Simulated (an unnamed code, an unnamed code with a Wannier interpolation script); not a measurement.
## G0W0 band structure of Sr2H6Ru (Fm-3m)

G0W0 gives levels on a mesh alone; what do the bands of Sr2H6Ru (Fm-3m) look like between the points?

Method: LDA, Wannier functions and G0W0, plane waves, PAW, in the unnamed code.

### Step 1. The structure

The structure is cubic, space group Fm-3m (No. 225). Conventional cell: a = 7.600 Å, b = 7.600 Å, c = 7.600 Å, α = 90.00°, β = 90.00°, γ = 90.00°. Nearest to Sr lie 12 H at 2.69 Å. Nearest to H lie 1 Ru at 1.69 Å and 4 H at 2.40 Å and 4 Sr at 2.69 Å. Nearest to Ru lie 6 H at 1.69 Å. Farther neighbours are not listed.

The cell and positions come from the Crystallography Open Database and are kept as given unless a step says otherwise. The default PAW set here is soft_2. Its files were made with PBE.

### Step 2. LDA bands

The cheap functional maps the bands first; the places of the edges decide which points the dearer methods must see.

This step: DFT, LDA, plane waves, PAW.

Input file input.yaml:

```yaml
crystal:
  lattice:
    - [0.0, 3.8, 3.8]
    - [3.8, 0.0, 3.8]
    - [3.8, 3.8, 0.0]
  atoms:
    - { symbol: Sr, position: [0.25, 0.25, 0.25] }
    - { symbol: Sr, position: [0.75, 0.75, 0.75] }
    - { symbol: H, position: [0.777, 0.223, 0.223] }
    - { symbol: H, position: [0.223, 0.777, 0.223] }
    - { symbol: H, position: [0.223, 0.777, 0.777] }
    - { symbol: H, position: [0.777, 0.223, 0.777] }
    - { symbol: H, position: [0.223, 0.223, 0.777] }
    - { symbol: H, position: [0.777, 0.777, 0.223] }
    - { symbol: Ru, position: [0.0, 0.0, 0.0] }
kpoints:
  mp_grid: { grid: [4, 4, 4] }
  band_path:
    path:
      - [[0.0, 0.0, 0.0], [0.5, 0.0, 0.5], [0.625, 0.25, 0.625]]
      - [[0.375, 0.375, 0.75], [0.0, 0.0, 0.0], [0.5, 0.5, 0.5], [0.5, 0.25, 0.75], [0.5, 0.0, 0.5]]
    npoints: 10
hamiltonian:
  xc: lda
scf:
  occupations: { method: fermi_dirac, width: 0.02 }
  n_extra_bands: 58
output:
  eigenvalues: true
  fatbands: true
  write_density: true
  write_potential: true
  elf: true
  volumetric_format: npy
```

Launch:

```console
$ dft run input.yaml --threads 16 --pin off --max-ram 27648MiB --backend cpu --events-out ev --progress --plain --runs-dir out
```

Numbers of over 12 decimals in the logs are rounded to 6 here.

Log:

```text
scf.n_extra_bands = 58 over 21 filled bands (N_el = 42.0): the run solves 79 bands
Engine: dft, aarch64-unknown-linux-gnu
Pseudopotentials: kind: paw
Pseudopotential: Sr, paw, valence charge 10, recommended cutoff 420 eV (normal), Sr.paw
Pseudopotential: H, paw, valence charge 1, recommended cutoff 420 eV (normal), H.paw
Pseudopotential: Ru, paw, valence charge 16, recommended cutoff 420 eV (normal), Ru.paw
Functional definition: SPW92
  exchange = slater_x
  correlation = pw_c
Crystal: 9 atoms, lattice volume = 109.744 Å³
Basis set: ecut = 420 eV, 2109 PW (Γ)
Bands: 79, of which v1, the nominal top of the filled ones, is band 21 counted from 1 (20 counted from 0)
Symmetry: 48 space group operations
Space group: Fm-3m (ITA 225), of the structure as read, at distance tolerance 4.8e-5 Å
k-points: 8 of 64
Non-local potential: Sr, projectors of the file, l = 0: 3, l = 1: 2, l = 2: 2
Non-local potential: H, projectors of the file, l = 0: 2, l = 1: 1
Non-local potential: Ru, projectors of the file, l = 0: 3, l = 1: 2, l = 2: 2, l = 3: 1
PAW form: soft (Blöchl's): semilocal exchange-correlation on the pseudo side does not see the compensation charge
PAW frozen core: Sr, regenerated for the run's functional, and the local potential with it (the file was generated under x = pbe(κ = 0.804, μ = 0.219515), c = pbe(β = 0.066725))
PAW frozen core: Ru, regenerated for the run's functional, and the local potential with it (the file was generated under x = pbe(κ = 0.804, μ = 0.219515), c = pbe(β = 0.066725))
PAW one-centre angular grid: Sr, 110 points (default); XC on 64 Gauss nodes
PAW one-centre angular grid: H, 110 points (default); XC on 64 Gauss nodes
PAW one-centre angular grid: Ru, 590 points (default); XC on 64 Gauss nodes
Initial density: superposition of atomic densities (neutral atoms: chi_scale 0, normalization atom), corrected by the library's trained network
Initial wavefunctions: pseudopotential atomic-orbital guess
Functional: x = slater, c = lda
SCF iter   1: F=—  HF=-12746.519057 eV  |F-HF|=—  |Δ(HF+E_count)|=         —  Δρ=1.07e-2  dr2=8.40e-2  ethr=1.77e-3  ⟨swp⟩=5.9  Hψ=3327  notcnv=0  defer=263
preconditioner: auto → none  [insulator: Δε(μ)=2.079 eV  Ē_g=25.445 eV  σ=0.020 eV  W_gap=1.00  n_scr=14 (ndim 8)  ℏωp=19.4 eV  f_vac=0.020  D(μ)=0.00/eV (n_scr^D=0)  ε∞_Penn≈1.6]
SCF iter   2: F=—  HF=-12746.491382 eV  |F-HF|=—  |Δ(HF+E_count)|=   2.77e-2  Δρ=3.80e-3  dr2=1.32e-2  ethr=2.00e-4  ⟨swp⟩=1.8  Hψ=738  notcnv=0  defer=398
SCF iter   3: F=—  HF=-12746.499752 eV  |F-HF|=—  |Δ(HF+E_count)|=   8.37e-3  Δρ=5.90e-3  dr2=7.49e-2  ethr=3.14e-5  ⟨swp⟩=2.1  Hψ=451  notcnv=0  defer=408  recentre
SCF iter   4: F=—  HF=-12746.488149 eV  |F-HF|=—  |Δ(HF+E_count)|=   1.16e-2  Δρ=6.46e-4  dr2=4.04e-4  ethr=3.14e-5  ⟨swp⟩=2.1  Hψ=448  notcnv=0  defer=408
SCF iter   5: F=—  HF=-12746.488116 eV  |F-HF|=—  |Δ(HF+E_count)|=   3.22e-5  Δρ=3.56e-4  dr2=2.98e-4  ethr=9.61e-7  ⟨swp⟩=1.0  Hψ=728  notcnv=0  defer=408
SCF iter   6: F=—  HF=-12746.488070 eV  |F-HF|=—  |Δ(HF+E_count)|=   4.63e-5  Δρ=1.16e-4  dr2=2.85e-5  ethr=7.10e-7  ⟨swp⟩=1.6  Hψ=240  notcnv=0  defer=408
SCF iter   7: F=—  HF=-12746.488067 eV  |F-HF|=—  |Δ(HF+E_count)|=   2.70e-6  Δρ=2.73e-5  dr2=1.50e-6  ethr=6.78e-8  ⟨swp⟩=2.0  Hψ=247  notcnv=0  defer=408
SCF iter   8: F=-12746.488067 eV  HF=-12746.488067 eV  |F-HF|=4.70e-8  |Δ(HF+E_count)|=   1.38e-7  Δρ=5.26e-6  dr2=5.20e-8  ethr=2.38e-10  ⟨swp⟩=10.6  Hψ=4462  notcnv=0
SCF 1 converged in 8 iterations: F = -12746.488067 eV  dr2 = 5.20e-8
[...]
NSCF: frozen V_eff on 62 k-points
SCF converged after 8 iterations
Free energy (F): -12746.488067 eV
Harris-Foulkes:  -12746.488067 eV  (|F-HF|=4.70e-8)
Internal energy: -12746.488067 eV  (E = F + TS)
E sigma→0 (E₀):  -12746.488067 eV
Fermi energy:    7.431989 eV
--- Per-component energies (eV) ---
  E_band       = -477.083340
  E_kinetic    = 1086.956649
  E_local      = -3975.773978  (includes V_loc(G=0)·N_el)
  E_nonlocal   = 767.864864
  E_hartree    = 1296.386432
  E_xc         = -587.528414
  E_vxc        = -634.103317  (∫ρ·V_xc dr)
  E_paw        = -8538.119774  (= ΣΔE_a)
  E_vpaw       = -314.807759  (= ΣTr[D̂ρ^β])
  E_aug_tail   = -0.006878  (compensation charges beyond the density's cutoff)
  E_ewald      = -2797.426925
  E_core_change = 1.159956  (= ΣΔE_core)
  E_smearing   = -0.000000  (= −TS)
  E_closure    = 0.000000  (closes the sum)
  Σ components = -12746.488067   (vs F -12746.488067, Δ=0.00e0)
--- Band table (eV; the first three rows and the last of 8) ---
  k-point 0: bands = [... 17 lower, 4.2777, 6.3696, 6.3696, 6.3696, 10.0864, 10.0864, 11.0603, 13.7575, ... 54 higher]
  k-point 1: bands = [... 17 lower, 4.6324, 6.2172, 6.3341, 6.3341, 10.0631, 10.0631, 11.5797, 11.8886, ... 54 higher]
  k-point 2: bands = [... 17 lower, 5.0274, 6.0526, 6.2866, 6.2866, 10.1471, 10.1471, 10.4120, 11.2512, ... 54 higher]
  k-point 7: bands = [... 17 lower, 4.9621, 6.1899, 6.1899, 6.3194, 8.8464, 10.3092, 10.3092, 10.5035, ... 54 higher]
```

Run time: 2.8 s. Hardware: 16 threads of Arm Neoverse V1, shared host; peak memory 0.93 GiB; 37 s of CPU time.

Numbers from this step:

```yaml
filled_bands: 21
gap: 2.097 eV
valence_top_at: Γ
conduction_bottom_at: X
least_direct_gap: 2.157 eV
```

The gap is indirect, with the least direct gap 0.06 eV higher.

Electronic bands along the path, in eV, zero at the top of the highest nominally filled band:

```tsv
point	band 18	band 19	band 20	band 21	band 22	band 23	band 24	band 25
Γ	-2.09	0.00	0.00	0.00	3.72	3.72	4.69	7.39
halfway	-1.74	-0.27	-0.02	-0.02	3.10	3.57	5.16	5.68
X	-1.35	-0.62	-0.06	-0.06	2.10	3.38	4.11	4.84
halfway	-1.31	-0.49	-0.07	-0.06	2.19	3.48	4.10	4.61
U	-1.25	-0.31	-0.08	-0.08	2.40	3.79	4.17	4.20
jump to K	-1.25	-0.31	-0.08	-0.08	2.40	3.79	4.17	4.20
halfway	-1.57	-0.20	-0.06	-0.04	3.44	3.67	4.78	5.58
Γ	-2.09	0.00	0.00	0.00	3.72	3.72	4.69	7.39
halfway	-1.74	-0.15	-0.04	-0.04	3.69	3.69	5.21	5.52
L	-1.34	-0.32	-0.08	-0.08	3.78	3.78	4.04	4.88
halfway	-1.30	-0.21	-0.13	-0.08	2.82	3.84	4.33	4.42
W	-1.41	-0.18	-0.18	-0.05	2.48	3.94	3.94	4.13
halfway	-1.38	-0.40	-0.08	-0.06	2.27	3.57	4.08	4.47
X	-1.35	-0.62	-0.06	-0.06	2.10	3.38	4.11	4.84
```

Electrostatic potential energy in the ac plane of the conventional cell at fractional y = 0.000, with atoms of H and Ru within 0.2 Å of it. With pseudopotentials it is smooth inside the atoms' cores, unlike the true potential.

Ten even steps from '0' (-70 eV) to '9' (12 eV), each cell a mean:
```
016867999999999868830
258999999999999999963
789999999999999999998
799999999999999999998
389999999978999999996
799999999836999999998
999999999968999999999
999999999878999999999
999999998523799999999
999997686100388689999
999995485000276379999
999998897201589899999
999999999756899999999
999999999988999999999
999999999846999999999
589999999857999999997
489999999999999999996
899999999999999999998
579999999999999999986
037988999999999989851
005845999999999737720
```
Columns run along a (7.6 Å; values clipped at the 3rd and 97th percentile), rows up along c (7.6 Å), edges of the conventional cell, whose origin can differ from the input's. Atoms in or near the plane, at fractional coordinates: H at (0.22, 0.00), H at (0.72, 0.50), H at (0.78, 0.00), H at (0.28, 0.50), H at (0.00, 0.22), H at (0.50, 0.72), H at (0.50, 0.28), H at (0.00, 0.78), Ru at (0.00, 0.00), Ru at (0.50, 0.50).

Valence density in the ac plane of the conventional cell at fractional y = 0.000, with atoms of H and Ru within 0.2 Å of it. It is the smooth field of the valence electrons, not physical close to the nuclei.

Ten steps, logarithmic in the rise over the least value, from '_' (0.01 × 1e0 e/Å³) to '@' (9.77 × 1e0 e/Å³), each cell a mean:
```
@@%%**==++==::..____________..--++====##@@
##**==----::..______________..::------++##
++==--::......________________....::::--==
++--::....________........______....::--==
++==::..________..::==--::..______....--++
==::..________..::==++++--....______..::--
::..________....::--++==--::....______....
________......::--======--::::....________
________..::----==**####++------::..______
______..::==++==**%%@@@@##====++--..______
______..--++++==**@@@@@@##==++++==..______
______..::--==--++%%@@%%**==--==::..______
________..::::::--++****==--::::..________
..________......::--====--::....________..
::::..______....::==++++--....______....::
++--::..______..::--++==::..________..::==
++==::..________..::--::....______....--++
==--::......______......________....::--==
**++--::::::..________________..::::--==**
@@%%++--==--::______________..::==--==**%%
@@@@**==++++::..____________::==++++++##@@
```
Columns run along a (7.6 Å), rows up along c (7.6 Å), edges of the conventional cell, whose origin can differ from the input's. Atoms in or near the plane, at fractional coordinates: H at (0.22, 0.00), H at (0.72, 0.50), H at (0.78, 0.00), H at (0.28, 0.50), H at (0.00, 0.22), H at (0.50, 0.72), H at (0.50, 0.28), H at (0.00, 0.78), Ru at (0.00, 0.00), Ru at (0.50, 0.50).

### Step 3. Wannier functions (H:1s Ru:4d) on 8×8×8

Localised functions give a small Hamiltonian that interpolates between mesh points at no cost.

This step: maximally localised Wannier functions, LDA, plane waves, PAW.

input.yaml, the sections that differ from step 2:

```yaml
kpoints:
  mp_grid: { grid: [4, 4, 4] }
scf:
  occupations: { method: fixed }
  n_extra_bands: 58
output:
  wannier:
    kmesh: [8, 8, 8]
    projections: [{ species: H, l: s, shell: 1 }, { species: Ru, l: d, shell: 4 }]
    minimise: true
    write_hr: true
    seedname: w
    conv_tol: 1.0e-07
    max_iter: 4000
    disentanglement:
      window: [0.24, 15.76]
      frozen_window: [0.24, 9.67]
      conv_tol: 1.0e-08
# crystal, hamiltonian: as in step 2
```

Log:

```text
[...]
Crystal: 9 atoms, lattice volume = 109.744 Å³
Basis set: ecut = 420 eV, 2109 PW (Γ)
Bands: 79, of which v1, the nominal top of the filled ones, is band 21 counted from 1 (20 counted from 0)
Symmetry: 48 space group operations
[...]
k-points: 8 of 64
[...]
SCF iter   1: F=—  HF=-12746.519326 eV  |F-HF|=—  |Δ(HF+E_count)|=         —  Δρ=1.08e-2  dr2=8.51e-2  ethr=1.77e-3  ⟨swp⟩=4.1  Hψ=2359  notcnv=0  defer=437
[...]
SCF iter   8: F=-12746.488067 eV  HF=-12746.488067 eV  |F-HF|=1.34e-9  |Δ(HF+E_count)|=   6.73e-9  Δρ=1.62e-6  dr2=2.32e-9  ethr=9.24e-11  ⟨swp⟩=1.0  Hψ=981  notcnv=0
SCF 1 converged in 8 iterations: F = -12746.488067 eV  dr2 = 2.32e-9
[...]
NSCF: frozen V_eff on 32 k-points
the Wannier pass solved 32 of the 512 points of its mesh, and has the states at the others by symmetry: states obtained by the crystal's operations at points that were solved too leave a residual of 6.39e-13 eV (read by the count's bands and the next), within 5.56e-6 eV
SCF converged after 8 iterations
Free energy (F): -12746.488067 eV
[...]
Internal energy: -12746.488067 eV  (E = F + TS)
E sigma→0 (E₀):  -12746.488067 eV
Fermi energy:    6.369485 eV
[...]
--- Band table (eV; the first three rows and the last of 8) ---
  k-point 0: bands = [... 17 lower, 4.2777, 6.3695, 6.3695, 6.3695, 10.0863, 10.0863, 11.0603, 13.7575, ... 54 higher]
  k-point 1: bands = [... 17 lower, 4.6323, 6.2171, 6.3339, 6.3339, 10.0631, 10.0631, 11.5797, 11.8886, ... 54 higher]
  k-point 2: bands = [... 17 lower, 5.0274, 6.0525, 6.2864, 6.2864, 10.1471, 10.1471, 10.4120, 11.2513, ... 54 higher]
  k-point 7: bands = [... 17 lower, 4.9621, 6.1898, 6.1898, 6.3193, 8.8464, 10.3092, 10.3092, 10.5034, ... 54 higher]
Wannier search: line search 1 of at most 4000: gauge-dependent spread (as the search counts it) 2.4749464 Å², largest recent change 2.8e-1 Å² and fall left 4.0e-4 Å² against conv_tol 1.0e-7 Å², 0 stops escaped
WARN: <dir> 36 periodic images of 36 elements of H(R) lie 4.88e-4 to 1.95e-3 Å beyond their element's nearest image, near the 9.77e-4 Å window within which an element is shared among its images; whether they share it moves the interpolated H(k) by 2.3e-3 eV (Frobenius norm, root mean square over the Brillouin zone); at the model's own mesh points H(k) does not change
```

It took 13 s on 16 threads; peak memory 2 GiB.

Numbers from this step:

| Quantity | Value |
| --- | --- |
| gauge-invariant spread | 23.84 Å² |
| diagonal spread | 0.001499 Å² |
| off-diagonal spread | 2.470 Å² |
| total spread | 26.31 Å² |
| least projectability | 0.4283 |
| localisation steps | 18 |
| disentanglement steps | 109 |
| r.m.s. interpolation error | 0.001631 eV |
| r.m.s. error near the gap | 0.002174 eV |

Near the gap the model misses directly solved bands by 2.2 meV r.m.s. and by 27 meV at most in the window tested. This tests the starting bands, not the corrections carried with them.

Wannier functions, by row:

```tsv
function	x (Å)	y (Å)	z (Å)	spread (Å²)	nearest atom	distance (Å)
1	1.703	3.8	3.8	2.43	H3	0.008
2	3.8	1.703	3.8	2.43	H4	0.008
3	5.897	3.8	3.8	2.43	H5	0.008
4	3.8	5.897	3.8	2.43	H6	0.008
5	3.8	3.8	1.703	2.429	H7	0.008
6	3.8	3.8	5.897	2.429	H8	0.008
7	0	0	0	3.178	Ru9	0
8	0	0	0	1.792	Ru9	0
9	0	0	0	1.792	Ru9	0
10	0	0	0	3.178	Ru9	0
11	0	0	0	1.792	Ru9	0
```

Frozen up to 3.30 eV; above it the model need not follow the bands. The electronic bands at the labelled points (eV, zero at the valence-band top):

```tsv
point	band 18	band 19	band 20	band 21	band 22	band 23
Γ	-2.09	0.00	0.00	0.00	4.03	4.03
halfway	-1.74	-0.27	-0.02	-0.02	3.10	4.38
X	-1.35	-0.62	-0.06	-0.06	2.10	6.46
halfway	-1.31	-0.49	-0.07	-0.06	2.19	5.98
U	-1.25	-0.31	-0.08	-0.08	2.40	4.99
jump to K	-1.25	-0.31	-0.08	-0.08	2.40	4.99
halfway	-1.56	-0.20	-0.06	-0.04	3.50	3.76
Γ	-2.09	0.00	0.00	0.00	4.03	4.03
halfway	-1.74	-0.15	-0.04	-0.04	3.87	3.87
L	-1.34	-0.32	-0.08	-0.08	3.83	3.83
halfway	-1.30	-0.21	-0.13	-0.08	2.82	4.15
W	-1.41	-0.18	-0.18	-0.05	2.48	4.75
halfway	-1.38	-0.40	-0.08	-0.06	2.27	5.60
X	-1.35	-0.62	-0.06	-0.06	2.10	6.46
```

The same for Kohn-Sham, solved directly:

```tsv
point	band 18	band 19	band 20	band 21	band 22	band 23
Γ	-2.09	0.00	0.00	0.00	3.72	3.72
X	-1.35	-0.62	-0.06	-0.06	2.10	3.38
U	-1.25	-0.31	-0.08	-0.08	2.40	3.79
K	-1.25	-0.31	-0.08	-0.08	2.40	3.79
Γ	-2.09	0.00	0.00	0.00	3.72	3.72
L	-1.34	-0.32	-0.08	-0.08	3.78	3.78
W	-1.41	-0.18	-0.18	-0.05	2.48	3.94
X	-1.35	-0.62	-0.06	-0.06	2.10	3.38
```

### Step 4. G0W0 at every point of the mesh: 4×4×4 mesh, 457 empty bands, screening to 150 eV

G0W0 replaces the xc potential by the self-energy, built once from these orbitals. Only a window of levels is corrected, while the sums run over the empty bands that the input names.

This step: G0W0 on LDA, plane waves, PAW.

input.yaml, the sections that differ from step 3:

```yaml
scf:
  occupations: { method: fixed }
gw:
  n_empty_bands: 457
  ecut_chi: 150.0
  qp_bands: [v9, c1]
  screening: { model: contour_deformation }
# crystal, kpoints, hamiltonian: as in step 3
# output: removed
```

Log:

```text
[...]
Crystal: 9 atoms, lattice volume = 109.744 Å³
Basis set: ecut = 420 eV, 2109 PW (Γ)
Bands: 30, of which v1, the nominal top of the filled ones, is band 21 counted from 1 (20 counted from 0)
Symmetry: 48 space group operations
[...]
k-points: 8 of 64
[...]
SCF iter   1: F=—  HF=-12746.517908 eV  |F-HF|=—  |Δ(HF+E_count)|=         —  Δρ=1.09e-2  dr2=8.70e-2  ethr=1.77e-3  ⟨swp⟩=5.2  Hψ=1076  notcnv=0  defer=40
[...]
SCF iter   6: F=-12746.488067 eV  HF=-12746.488067 eV  |F-HF|=3.62e-9  |Δ(HF+E_count)|=   1.86e-6  Δρ=1.00e-5  dr2=3.94e-8  ethr=2.38e-10  ⟨swp⟩=12.4  Hψ=1472  notcnv=0
SCF 1 converged in 6 iterations: F = -12746.488067 eV  dr2 = 3.94e-8
[...]
G₀W₀ screening: q 1/8
[... further progress lines ...]
[...]
SCF converged after 6 iterations
Free energy (F): -12746.488067 eV
[...]
Internal energy: -12746.488067 eV  (E = F + TS)
E sigma→0 (E₀):  -12746.488067 eV
Fermi energy:    6.369558 eV
[...]
--- Band table (eV; the first three rows and the last of 8) ---
  k-point 0: bands = [... 17 lower, 4.2777, 6.3696, 6.3696, 6.3696, 10.0863, 10.0863, 11.0603, 13.7575, ... 5 higher]
  k-point 1: bands = [... 17 lower, 4.6324, 6.2172, 6.3340, 6.3340, 10.0631, 10.0631, 11.5797, 11.8886, ... 5 higher]
  k-point 2: bands = [... 17 lower, 5.0274, 6.0526, 6.2865, 6.2865, 10.1471, 10.1471, 10.4120, 11.2512, ... 5 higher]
  k-point 7: bands = [... 17 lower, 4.9621, 6.1899, 6.1899, 6.3193, 8.8464, 10.3092, 10.3092, 10.5034, ... 5 higher]
--- G₀W₀: contour deformation, 7 samples at zero and on the imaginary axis and 3 off it, 64 q-points, 457 empty bands' worth ---
  eigenvalues of the whole cell's RPA ε∞ on this k-mesh (on a slab, of 1 + 4πα/V) = 4.2254, 4.2254, 4.2254; static W/v taken at q = 0 is 0.236663
  bands read: the sum over 478 bands ends inside a degenerate multiplet in 4 slots, whose members it reads at an even weight; the widest, k=0: bands 477 to 479 (counted from 1) at 2/3 each
    ik  band        ε_KS         Σx   Σc(E_QP)       V_xc       Z   E_QP_lin       E_QP  E_QP is
     0    13      0.3902   -17.0477     4.3546   -11.7137  0.7189    -0.5658    -0.5892  root
     0    14      2.5929   -20.4413     3.0630   -16.5840  0.7351     1.8207     1.7986  root
     0    15      2.5929   -20.4413     3.0630   -16.5840  0.7351     1.8207     1.7986  root
     0    16      4.2777   -15.2630     2.3430   -11.8001  0.7642     3.1434     3.1578  root
     0    17      4.2777   -15.2630     2.3430   -11.8001  0.7642     3.1434     3.1578  root
     0    18      4.2777   -15.2630     2.3430   -11.8001  0.7642     3.1434     3.1578  root
     0    19      6.3696   -25.2717     3.2729   -21.5903  0.7368     5.9579     5.9610  root
     0    20      6.3696   -25.2717     3.2729   -21.5903  0.7368     5.9579     5.9610  root
     0    21      6.3696   -25.2717     3.2729   -21.5903  0.7368     5.9579     5.9610  root
     0    22     10.0863    -9.9862    -4.7965   -15.9084  0.7840    11.2335    11.2120  root
     1    13      0.8979   -17.2646     4.1501   -12.1469  0.6652    -0.0150    -0.0696  root
     1    14      2.5843   -20.4338     3.0887   -16.5350  0.7377     1.7925     1.7741  root
     1    15      2.5843   -20.4338     3.0887   -16.5350  0.7377     1.7925     1.7741  root
     1    16      3.8673   -15.3664     2.4853   -11.7592  0.7577     2.7317     2.7453  root
[...]
7    18      4.9621   -16.2584     2.1801   -12.9631  0.7734     3.8249     3.8469  root
     7    19      6.1899   -23.8522     3.0966   -20.3034  0.7393     5.7338     5.7376  root
     7    20      6.1899   -23.8522     3.0966   -20.3034  0.7393     5.7338     5.7376  root
     7    21      6.3193   -25.0196     3.2384   -21.3917  0.7359     5.9269     5.9298  root
     7    22      8.8464   -10.1379    -3.9306   -14.9496  0.7965     9.7365     9.7275  root
```

The job ended after 7 min (16 threads; peak memory 2.8 GiB).

This step gave:

| Item | Value |
| --- | --- |
| bands summed | 478 |
| RPA ε∞ on this mesh (eigenvalues) | 4.225, 4.225, 4.225 |
| plane waves in the screening matrix | 459 |
| q-points in the mesh | 64 |
| G0W0 gap on the mesh | 3.420 eV |
| k of the valence top | 0, 0, 0 |
| k of the conduction bottom | 0, -0.5, -0.5 |
| starting gap on the mesh | 2.097 eV |
| Z at the valence top | 0.7368 |
| Z at the conduction bottom | 0.7950 |
| least direct G0W0 gap on the computed points | 3.461 eV |

The gap on the mesh goes from 2.10 eV to 3.42 eV, a correction of +1.32 eV. Between the two edge states, bare exchange in place of the xc potential would open the gap by 8.48 eV, and correlation takes back 7.15 eV.

(Part 1 of 2 ends here.)

[Paths, hosts, dates, memory and timing lines, banners, echoed tables and standing remarks are left out of the program output.]

[Logs are printed without paths, hosts, clocks, repeated set-up lines and the standing remarks that a program may print on its own settings, such as how far it seeks lower states.]

[Runs of the session that timed out or met a known fault of the program may be left out.]

[Hosts, paths, dates, database ids (printed as entryN), source tags and the programs' standing remarks are cut or masked in the printed files.]
